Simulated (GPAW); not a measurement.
# Energy-loss spectra of GaN at finite momentum

What would EELS show for GaN at finite q? The cell comes from an older database entry, whose edges can differ from later determinations, mostly by under a per cent.

Program: GPAW 26.7.0. Level of theory: DFT, LDA, plane-wave PAW (GPAW data sets), scalar-relativistic, RPA, finite momentum transfer. Results are calculated unless marked as measured.

The database entry behind the starting cell differs from later determinations by our own check (about 0.3 % short, ideal inner coordinate), so it need not match the best structure at ambient conditions.

### 1. Set-up

Symmetry: P6_3mc, No. 186, hexagonal system. The conventional cell has a = 3.180 Å, b = 3.180 Å, c = 5.166 Å, α = 90.00°, β = 90.00°, γ = 120.00°. Ga has 4 N at 1.94 to 1.95 Å nearest. N has 4 Ga at 1.94 to 1.95 Å nearest. Farther neighbours and most contacts between anions are not listed.

### 2. Ground state

The self-consistent density comes first; it also tells whether there is a gap, which decides the occupations and the need for a Drude term.

This step: DFT, LDA, plane-wave PAW (GPAW data sets), scalar-relativistic, ground state (GPAW 26.7.0).

Contents of gs.py:

```python
from ase import Atoms
from ase.dft.bandgap import bandgap
from gpaw import GPAW, PW, FermiDirac

atoms = Atoms(['Ga', 'Ga', 'N', 'N'],
              cell=[[3.179999999980, 0.000000000000, 0.000000000000],
                    [-1.589999999990, 2.753960784017, 0.000000000000],
                    [0.000000000000, 0.000000000000, 5.166000000000]],
              scaled_positions=[[0.666666666667, 0.333333333333, 0.500000000000],
                                [0.333333333333, 0.666666666667, 0.000000000000],
                                [0.666666666667, 0.333333333333, 0.875000000000],
                                [0.333333333333, 0.666666666667, 0.375000000000]],
              pbc=[True, True, True])
atoms.calc = GPAW(mode=PW(450), xc='LDA', kpts={'size': (9, 9, 5), 'gamma': True},
                  occupations=FermiDirac(0.05), maxiter=150, txt='gs.txt')
print('energy (eV)', atoms.get_potential_energy())
print('Fermi level (eV)', atoms.calc.get_fermi_level())
print('valence electrons', atoms.calc.get_number_of_electrons())
print('gap (eV)', bandgap(atoms.calc, output=None)[0])
print('direct gap (eV)', bandgap(atoms.calc, direct=True, output=None)[0])
atoms.calc.write('gs.gpw')
```

On the command line:

```sh
OMP_NUM_THREADS=1 python gs.py
```

Numbers of over 12 decimals in the logs are rounded to 6 here.

Output:

```text
__  _  _
 | _ |_)|_||  |
 |__||  | ||/\| - 26.7.0

Versions:
  Python: 3.12.14
  ASE:    3.29.0
  Numpy:  2.5.5
  Scipy:  1.18.1
  Libxc:  7.0.0

Input parameters:
  mode=PW(ecut=450.000000),
  kpts=MonkhorstPack(size=(9, 9, 5), gamma=True),
  maxiter=150,
  occupations=Occupations(name='fermi-dirac', width=0.05, fixmagmom=False),
  xc=XC(name='LDA')

Diagonalizing LCAO Hamiltonian
Converting LCAO to pw mode

[...]
|          1 |        -7.391 |     2.000 |
|          2 |        -0.944 |     2.000 |
[...]
|         12 |        16.035 |     0.000 |
|         13 |        16.966 |     0.000 |

Gap: 1.965 eV
Transition (v -> c):
  (s=0, k=0, n=7, [0.00, 0.00, 0.00]) -> (s=0, k=0, n=8, [0.00, 0.00, 0.00])
No difference between direct/indirect transitions

--- standard output ---
energy (eV) -25.542462
Fermi level (eV) 7.160488
valence electrons 16.0
gap (eV) 1.965091
direct gap (eV) 1.965091
[key lines of the parts left out:]
Converged in 9 steps
Free energy:     -25.542462
dipole moment: (-0.000025, -0.000039, -11.593715)  # |e|*Ang
```

Run time: 8.7 s. Hardware: 1 thread of Arm Neoverse V2, shared host; peak memory 0.15 GiB.

This step gave:

* energy: -25.54 eV
* Fermi energy: 7.160 eV
* gap on the k-mesh: 1.965 eV
* direct gap on the mesh: 1.965 eV
* electrons: 16

There is a gap, 1.97 eV on this mesh (points off the mesh can give less).

### 3. Bands for the response

At the fixed density, many empty bands are solved on the mesh of the response, since the spectrum sums over them.

This step: DFT, LDA, plane-wave PAW (GPAW data sets), scalar-relativistic, bands at fixed density (GPAW 26.7.0).

Contents of nscf.py:

```python
from ase.dft.bandgap import bandgap
from gpaw import GPAW, FermiDirac

calc = GPAW('gs.gpw').fixed_density(kpts={'size': (12, 12, 6), 'gamma': True}, nbands=38, convergence={'bands': 32},
                                    occupations=FermiDirac(0.001), txt='nscf.txt')
print('gap (eV)', bandgap(calc, output=None)[0])
print('direct gap (eV)', bandgap(calc, direct=True, output=None)[0])
print('top band over the Fermi level (eV)', min(calc.get_eigenvalues(kpt=k)[31] for k in range(len(calc.get_ibz_k_points()))) - calc.get_fermi_level())
calc.write('full.gpw', mode='all')
```

On the command line:

```sh
OMP_NUM_THREADS=1 python nscf.py
```

Output:

```text
Diagonalizing LCAO Hamiltonian
Converting LCAO to pw mode
convergence criteria:
- Maximum integral of absolute [eigenst]ate change: 4e-08 eV^2 / valence electron
maximum number of iterations: 150

SCF iterations
|iter     |      energy | eigst |  dens |
|iter:   1||             | +3.11 |       |
|iter:   2||             | +1.40 |       |
|iter:   3||             | +0.13 |       |
[...]
|iter:   8||             | -6.08 |       |
|iter:   9||             | -7.08 |       |
|iter:  10||             | -7.60c|       |
SCF steps: 10
  __  _  _
 | _ |_)|_||  |
 |__||  | ||/\| - 26.7.0

Versions:
  Python: 3.12.14
  ASE:    3.29.0
  Numpy:  2.5.5
  Scipy:  1.18.1
  Libxc:  7.0.0

Input parameters:
  mode=PW(ecut=450.000000),
  convergence={'bands': 32},
  gpts=array([16, 16, 27]),
  kpts=MonkhorstPack(size=(12, 12, 6), gamma=True),
  maxiter=150,
  nbands=38,
  occupations=Occupations(name='fermi-dirac', width=0.001, fixmagmom=False),
  parallel={},
  xc=XC(name='LDA')

--- standard output ---
gap (eV) 1.965091
direct gap (eV) 1.965091
top band over the Fermi level (eV) 27.530179
```

Run time: 48 s. Hardware: 1 thread; peak memory 0.22 GiB.

### 4. Loss at finite momentum

At finite momentum transfer the loss function −Im 1/ε shows plasmons and single-particle transitions.

This step: DFT, LDA, plane-wave PAW (GPAW data sets), scalar-relativistic, RPA, finite momentum transfer (GPAW 26.7.0).

Contents of eels.py:

```python
import numpy as np
from gpaw.response.df import DielectricFunction

df = DielectricFunction('full.gpw', frequencies={'type': 'nonlinear', 'domega0': 0.03, 'omega2': 8},
                        ecut=50,
                        eta=0.15,
                        nbands=32,
                        txt='df.txt')
for i, q_c in enumerate([[0.0000000000, 0.0000000000, 0.1666666667], [0.0000000000, 0.0000000000, 0.3333333333], [0.0000000000, 0.0000000000, 0.5000000000]]):
    df.get_eels_spectrum(xc='RPA', q_c=np.array(q_c), filename=f'eels_{i}.csv')
```

On the command line:

```sh
OMP_NUM_THREADS=1 python eels.py
```

Output:

```text
Using integrator: PointIntegrator
NonLinearFrequencyDescriptor(from 0.000 to 46.548 eV, 456 points)
Nonperiodic BCs:  [False False False]
Using integrator: PointIntegrator
NonLinearFrequencyDescriptor(from 0.000 to 46.548 eV, 456 points)
Nonperiodic BCs:  [False False False]

Calculating chi0 body with:
    Ground state adapter containing:
    Number of spins: 1
    Number of kpoints: 864
    Number of irreducible kpoints: 100
    Number of completely occupied states: 8
    Number of partially occupied states: 8

    Linear response parametrization:
    q_c: [0.0, 0.0, 0.1666666667]
    Number of frequency points: 456
    Planewave cutoff: 50.0
    Number of bands: 32
    Number of planewaves: 36
    Broadening (eta): 0.15

Integrating chi0 body.

Symmetries of q_c:
    Direct symmetries (Uq -> q): 6
    Indirect symmetries (TUq -> q): 0
In total 6 allowed symmetries.

186 groups of equivalent kpoints. 78.472222% reduction.

Integral kind: spectral function
```

Run time: 11 s. Hardware: 1 thread; peak memory 0.22 GiB.

Numbers from this step:

```
centre of weight of the strongest loss peak in the window : 22.04 eV
```

The momentum lies along (0.00, 0.00, 1.00); shown as far as the bands summed reach, 27 eV. Table of loss function −Im 1/ε(q,E) by energy loss; read off at these points:

| energy loss (eV) | q = 0.20 Å⁻¹ | q = 0.41 Å⁻¹ | q = 0.61 Å⁻¹ |
| --- | --- | --- | --- |
| 0.0 | 0 | 0 | 0 |
| 1.0 | 0.00124 | 9.6e-4 | 7.6e-4 |
| 2.0 | 0.00357 | 0.00226 | 0.00165 |
| 3.0 | 0.0284 | 0.00941 | 0.00323 |
| 4.0 | 0.0496 | 0.0294 | 0.00765 |
| 5.0 | 0.0501 | 0.0442 | 0.0292 |
| 6.0 | 0.0647 | 0.0511 | 0.0538 |
| 7.0 | 0.133 | 0.106 | 0.0817 |
| 8.0 | 0.125 | 0.116 | 0.0991 |
| 9.0 | 0.248 | 0.169 | 0.143 |
| 10.0 | 0.261 | 0.220 | 0.208 |
| 11.0 | 0.159 | 0.186 | 0.193 |
| 12.0 | 0.170 | 0.173 | 0.202 |
| 13.0 | 0.260 | 0.264 | 0.269 |
| 14.0 | 0.360 | 0.354 | 0.446 |
| 15.0 | 0.393 | 0.380 | 0.392 |
| 16.0 | 0.448 | 0.462 | 0.433 |
| 17.0 | 0.623 | 0.669 | 0.709 |
| 18.0 | 1.14 | 0.933 | 1.01 |
| 19.0 | 1.64 | 1.55 | 1.34 |
| 20.0 | 1.99 | 1.63 | 1.30 |
| 21.0 | 2.38 | 1.88 | 1.47 |
| 21.8 | 2.92 | 2.26 | 1.48 |
| 22.0 | 2.80 | 2.06 | 1.61 |
| 22.6 | 2.36 | 2.64 | 1.99 |
| 23.0 | 2.43 | 2.45 | 2.14 |
| 23.6 | 2.64 | 2.53 | 2.30 |
| 24.0 | 2.16 | 2.45 | 2.51 |
| 25.0 | 1.52 | 1.67 | 2.10 |
| 26.0 | 1.04 | 1.05 | 1.17 |
| 27.0 | 0.758 | 0.900 | 1.07 |

The loss function −Im 1/ε(q,E) (q = 0.20 Å⁻¹) has its highest peak at 21.8 eV.

### 5. Loss with ALDA

ALDA on top of RPA lets exchange and correlation respond too.

This step: DFT, LDA, plane-wave PAW (GPAW data sets), scalar-relativistic, linear-response TDDFT with the ALDA kernel, finite momentum transfer (GPAW 26.7.0).

Contents of eels.py:

```python
import numpy as np
from gpaw.response.df import DielectricFunction

df = DielectricFunction('full.gpw', frequencies={'type': 'nonlinear', 'domega0': 0.03, 'omega2': 8},
                        ecut=50,
                        eta=0.15,
                        nbands=32,
                        txt='df.txt')
for i, q_c in enumerate([[0.0000000000, 0.0000000000, 0.3333333333], [0.0000000000, 0.0000000000, 0.5000000000]]):
    df.get_eels_spectrum(xc='ALDA', q_c=np.array(q_c), filename=f'eels_{i}.csv')
```

On the command line:

```sh
OMP_NUM_THREADS=1 python eels.py
```

Output:

```text
Using integrator: PointIntegrator
NonLinearFrequencyDescriptor(from 0.000 to 46.548 eV, 456 points)
Nonperiodic BCs:  [False False False]
Using integrator: PointIntegrator
NonLinearFrequencyDescriptor(from 0.000 to 46.548 eV, 456 points)
Nonperiodic BCs:  [False False False]

Calculating chi0 body with:
    Ground state adapter containing:
    Number of spins: 1
    Number of kpoints: 864
    Number of irreducible kpoints: 100
    Number of completely occupied states: 8
    Number of partially occupied states: 8

    Linear response parametrization:
    q_c: [0.0, 0.0, 0.3333333333]
    Number of frequency points: 456
    Planewave cutoff: 50.0
    Number of bands: 32
    Number of planewaves: 30
    Broadening (eta): 0.15

Integrating chi0 body.

Symmetries of q_c:
    Direct symmetries (Uq -> q): 6
    Indirect symmetries (TUq -> q): 0
In total 6 allowed symmetries.

186 groups of equivalent kpoints. 78.472222% reduction.

Integral kind: spectral function
```

Run time: 9.7 s. Hardware: 1 thread; peak memory 0.42 GiB.

Numbers from this step:

```
centre of weight of the strongest loss peak in the window : 22.58 eV
```

The momentum lies along (0.00, 0.00, 1.00); shown as far as the bands summed reach, 27 eV. Table of loss function −Im 1/ε(q,E) by energy loss; read off at these points:

| energy loss (eV) | q = 0.41 Å⁻¹ | q = 0.61 Å⁻¹ |
| --- | --- | --- |
| 0.00 | 0 | 0 |
| 0.50 | 4.7e-4 | 3.8e-4 |
| 1.00 | 9.7e-4 | 7.8e-4 |
| 1.50 | 0.00154 | 0.00121 |
| 2.00 | 0.00227 | 0.00170 |
| 2.50 | 0.00350 | 0.00231 |
| 3.00 | 0.00938 | 0.00332 |
| 3.50 | 0.0175 | 0.00891 |
| 4.00 | 0.0295 | 0.00787 |
| 4.50 | 0.0386 | 0.0179 |
| 5.00 | 0.0443 | 0.0301 |
| 5.50 | 0.0477 | 0.0535 |
| 6.00 | 0.0518 | 0.0563 |
| 6.50 | 0.0770 | 0.0715 |
| 7.00 | 0.106 | 0.0845 |
| 7.50 | 0.127 | 0.0808 |
| 8.00 | 0.112 | 0.101 |
| 8.50 | 0.138 | 0.115 |
| 9.00 | 0.168 | 0.148 |
| 9.50 | 0.210 | 0.154 |
| 10.00 | 0.214 | 0.216 |
| 10.50 | 0.206 | 0.219 |
| 11.00 | 0.180 | 0.195 |
| 11.50 | 0.171 | 0.193 |
| 12.00 | 0.170 | 0.204 |
| 12.50 | 0.192 | 0.212 |
| 13.00 | 0.265 | 0.280 |
| 13.50 | 0.329 | 0.314 |
| 14.00 | 0.354 | 0.460 |
| 14.50 | 0.355 | 0.399 |
| 15.00 | 0.381 | 0.406 |
| 15.50 | 0.367 | 0.391 |
| 16.00 | 0.461 | 0.448 |
| 16.50 | 0.490 | 0.508 |
| 17.00 | 0.677 | 0.743 |
| 17.50 | 0.958 | 0.955 |
| 18.00 | 0.962 | 1.08 |
| 18.50 | 1.22 | 1.06 |
| 19.00 | 1.59 | 1.40 |
| 19.50 | 1.76 | 1.26 |
| 20.00 | 1.64 | 1.32 |
| 20.50 | 1.82 | 1.34 |
| 21.00 | 1.91 | 1.50 |
| 21.50 | 2.42 | 1.71 |
| 21.62 | 2.53 | 1.61 |
| 22.00 | 2.19 | 1.75 |
| 22.50 | 2.74 | 2.15 |
| 22.58 | 2.87 | 2.15 |
| 23.00 | 2.57 | 2.30 |
| 23.50 | 2.52 | 2.40 |
| 23.89 | 2.54 | 2.60 |
| 24.00 | 2.49 | 2.58 |
| 24.50 | 2.10 | 2.25 |
| 25.00 | 1.67 | 2.05 |
| 25.50 | 1.48 | 1.40 |
| 26.00 | 1.07 | 1.17 |
| 26.50 | 1.01 | 1.07 |
| 27.00 | 0.935 | 1.12 |

### 6. Results

* centre of weight of the strongest loss peak in the window (loss at finite momentum, q = 0.20 per Å): 22.0 eV
* centre of weight of the strongest loss peak in the window (loss with ALDA, q = 0.41 per Å): 22.6 eV

**Reading.** At q = 0.20 Å⁻¹ the loss function has distinct maxima near 20.7 eV, 21.8 eV, 22.8 eV and 23.5 eV. Loss at finite momentum: the centre of weight of the main loss peak, taken over the points above half height, moves from 22.0 eV at q = 0.20 Å⁻¹ to 23.5 eV at 0.61 Å⁻¹. Heights and fine structure depend on the k-mesh and the broadening typed. The window ends at 27 eV, and stronger loss can lie above it. Excitons are missing, and the LDA gap sets the onset of loss too low as a rule.

[Machine, clock and banner lines and Python warnings are left out of the logs.]

[Logs are printed without paths, hosts, clocks, repeated set-up lines and the standing remarks that a program may print on its own settings, such as how far it seeks lower states.]

[Hosts, paths, dates, database ids (printed as entryN), source tags and the programs' standing remarks are cut or masked in the printed files.]
